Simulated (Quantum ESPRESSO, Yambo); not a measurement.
# ZrS2 (P-3m1): G0W0 with and without spin-orbit coupling, part 2 of 2

Wanted: the effect of spin-orbit coupling on the quasiparticle gap of ZrS2 (P-3m1).

Quantum ESPRESSO 7.5 and Yambo 5.3.0; PBE and many-body steps on it, plane waves. Known limits of the many-body steps: not at the basis limit; no spin-orbit coupling in some runs.

So far. Step 4 (Scalar-relativistic): The gap on the mesh goes from 1.07 eV to 2.12 eV, a correction of +1.05 eV. Step 5 (Empty states on the mesh, 6×6×4 mesh, 196 bands): On this mesh the gap is 1.045 eV.

### 6. Conversion and set-up

This step: Yambo 5.3.0; conversion and set-up on PBE with spin-orbit coupling, plane waves, norm-conserving pseudopotentials.

The run is started by

```
(cd o/x.save; p2y > p2y.log; mv SAVE ../..); yambo > setup.log
```

What it wrote:

```text
 Yambo, version 5.3.0

 [02] CORE Variables Setup
 =========================

  [02.01] Unit cells
  ==================

  Cell kind             :  HCP
  Atoms in the cell     :  Zr  S
  number of Zr atoms    :  1
  number of S  atoms    :  2

  List of atomic masses
  Mass of Zr    :  91.22400
  Mass of S     :  32.06000

  List of atomic coordinates    : [cc]
  Zr1       :  0.000000  0.000000  0.000000  order 1
  S1       :  3.487851  2.013712  8.700005  order 2
  S2       : -0.34879E-09   4.0274       2.7160      order 3

[...]
Q [ 1]         [rlu]:  0.000000  0.000000  0.000000
 Q [ 2]         [rlu]:  0.000000  0.000000  0.250000
 Q [ 3]         [rlu]:  0.000000  0.000000 -0.500000
[...]
Q [ 8]         [rlu]: -0.18989E-17  0.33333      0.25000
 Q [ 9]         [rlu]: -0.18989E-17  0.33333     -0.50000
 Q [10]         [rlu]:  0.28483E-17 -0.50000       0.0000
     [... 12 further rows ...]
 Q [23]         [rlu]: -0.18989E-17  0.33333     -0.25000
 Q [24]         [rlu]: -0.166667  0.500000 -0.250000

  [03.01] X indexes
  =================

   [03.01.01] Sigma indexes
   ========================

 [06] Game Over & Game summary
```

### 7. With spin-orbit coupling

This step: G0W0 on PBE with spin-orbit coupling, plane waves, norm-conserving pseudopotentials.

gw4.in

```
HF_and_locXC
gw0
dyson
ppa
em1d
rim_cut
RandQpts= 1000000
RandGvec= 1 RL
EXXRLvcs= 58 Ry
VXCRLvcs= 232 Ry
Chimod= "HARTREE"
% BndsRnXp
 1 | 196 |
%
NGsBlkXp= 8 Ry
% LongDrXp
 1 | 1 | 1 |
%
% GbndRnge
 1 | 196 |
%
DysSolver= "n"
ExtendOut
PPAPntXp= 27.21138 eV
% QPkrange
 1 | 1 | 21 | 28 |
 12 | 12 | 21 | 28 |
%
```

The run is started by

```
OMP_NUM_THREADS=1 mpirun -n 4 yambo -F gw4.in -J gw4 -C gw4 > gw4.log
```

What it wrote:

```text
 Yambo, version 5.3.0

 [02] CORE Variables Setup
 =========================

  [... cell, symmetries and grids as in the set-up ...]

  [02.05] Energies & Occupations
  ==============================

  [X] === General ===
  [X] Electronic Temperature                        :  0.000000  0.000000 [eV K]
  [X] Bosonic    Temperature                        :  0.000000  0.000000 [eV K]
  [X] Finite Temperature mode                       : no
  [X] El. density                                   :  0.33666E+24 [cm-3]
  [X] Fermi Level                                   :  6.468583 [eV]

  [X] === Gaps and Widths ===
  [X] Conduction Band Min                           :  1.044785 [eV]
  [X] Valence Band Max                              :  0.000000 [eV]
  [X] Filled Bands                                  :  24
  [X] Empty Bands                                   :   25  196
  [X] Direct Gap                                    :  1.599761 [eV]
  [X] Direct Gap localized at k                     :  1
  [X] Indirect Gap                                  :  1.044785 [eV]
  [X] Indirect Gap between kpts                     :   1  12
  [X] Last valence band width                       :  1.723314 [eV]
  [X] 1st conduction band width                     :  1.262790 [eV]

 [03] Transferred momenta grid and indexing
 ==========================================

 IBZ Q-points                                      :  24
 BZ  Q-points                                      :  144

 K/Q-points units:
 rlu = crystal or reduced units; cc = cartesian coordinates; iku = interal k-units

 Q [ 1]         [rlu]:  0.000000  0.000000  0.000000
 Q [ 2]         [rlu]:  0.000000  0.000000  0.250000
 Q [ 3]         [rlu]:  0.000000  0.000000 -0.500000
[...]
NLCC RL compoments                               :  28651
  PP Number of Atomic Species                      :  2
  NLCC RL compoments                               :  28651

 [xc] E_xc :  -10.44421 [Ha]
      E_xc :  -20.88843 [Ry]

  Local XC kind (lXC) : Perdew, Burke & Ernzerhof(X)+Perdew, Burke & Ernzerhof(C)
  Non-Local XC kind (nlXC) : Hartree-Fock

  Corrections @ K [1] :  [eV]
 <21|nlXC|21> = -15.85529 -0.22394E-17 <21|lXC|21> = -13.58004 -0.247188E-7
 <22|nlXC|22> = -15.85529  0.87526E-17 <22|lXC|22> = -13.58004  0.247188E-7
 <23|nlXC|23> = -15.70764  0.20111E-17 <23|lXC|23> = -13.31720 -0.170448E-7
[...]
Corrections @ K [12] :  [eV]
[...]
<27|nlXC|27> = -8.705553 -0.54022E-18 <27|lXC|27> = -15.29803  0.276723E-7
 <28|nlXC|28> = -8.705553 -0.44950E-19 <28|lXC|28> = -15.29803 -0.276758E-7

 [08] Dyson equation: Newton solver
 ==================================

  [08.01] G0W0 (W PPA)
  ====================

  [  GW  ] Bands range     :    1  196
  [GW/PPA] G damping       :  0.100000 [eV]

  QP @ state[ 1 ] K range:  1  1
  QP @ state[ 1 ] b range:  21  28
  QP @ state[ 2 ] K range:  12  12
  QP @ state[ 2 ] b range:  21  28

   Sc/G bands                                       :    1  196
   Sc/G damping                                     :  0.100000 ev
   Sc bands terminator                              : no
   Sx RL components                                 :   3657

   QP @ state[ 1 ] K range                          :  1  1
   QP @ state[ 1 ] b range                          :  21  28
   QP @ state[ 2 ] K range                          :  12  12
   QP @ state[ 2 ] b range                          :  21  28
   GF energies kind                                 : Perdew, Burke & Ernzerhof(X)+Perdew, Burke & Ernzerhof(C)
   GF WF`s kind                                     : Perdew, Burke & Ernzerhof(X)+Perdew, Burke & Ernzerhof(C)
   Xs energies kind                                 : Perdew, Burke & Ernzerhof(X)+Perdew, Burke & Ernzerhof(C)
   Xs WF`s kind                                     : Perdew, Burke & Ernzerhof(X)+Perdew, Burke & Ernzerhof(C)

 [11] Game Over & Game summary
```

Numbers from this step:

- G0W0 gap on the points computed: 2.084 eV
- starting gap on the mesh: 1.045 eV
- k of the valence top: 0, 0, 0
- k of the conduction bottom: 0, -0.5, -0.5
- least direct G0W0 gap on the computed points: 2.842 eV
- Z at the valence top: 0.7748
- Z at the conduction bottom: 0.7903

Against G0W0 in Yambo (6×6×4 mesh, 98 bands, screening to 108.8 eV, Godby-Needs plasmon pole), the gap moves by −0.032 eV.

### 8. The runs together

```
                     run   mesh  bands  screening cutoff (eV)  DFT gap (eV)  gap on the mesh (eV)  direct (eV)
     scalar-relativistic  6×6×4     98                  108.8         1.069                 2.116        2.878
with spin-orbit coupling  6×6×4    196                  108.8         1.045                 2.084        2.842
```

### 9. What came out

```json
{
  "scalar-relativistic": "2.116 eV",
  "with spin-orbit coupling": "2.084 eV",
  "known limits": "not at the basis limit; no spin-orbit coupling in some runs"
}
```

With spin-orbit coupling: −0.032 eV against scalar-relativistic, −0.025 eV of it in the start. Against experiment, by with spin-orbit coupling: the gap of 2.08 eV lies +0.40 eV from the measured 1.68 eV (indirect, quoted 2022). These are gaps on the mesh, at modest bands and cutoff. The calculation has static nuclei and no excitons; a measured gap holds zero-point and thermal motion, which mostly lowers it. Bands and cutoff are finite, so the gap is not at the basis limit. The miss can reach some tenths of an eV and take either sign; the mesh is an error of its own. In the G0W0 runs levels were corrected at 2 k points alone, so a gap called «on the mesh» is the least over those, and an edge elsewhere would be missed.

[Paths, hosts, dates, memory and timing lines, banners, echoed tables and standing remarks are left out of the program output.]

[Logs are printed without paths, hosts, clocks, repeated set-up lines and the standing remarks that a program may print on its own settings, such as how far it seeks lower states.]

[Runs of the session that timed out or met a known fault of the program may be left out.]

[Hosts, paths, dates, database ids (printed as entryN), source tags and the programs' standing remarks are cut or masked in the printed files.]
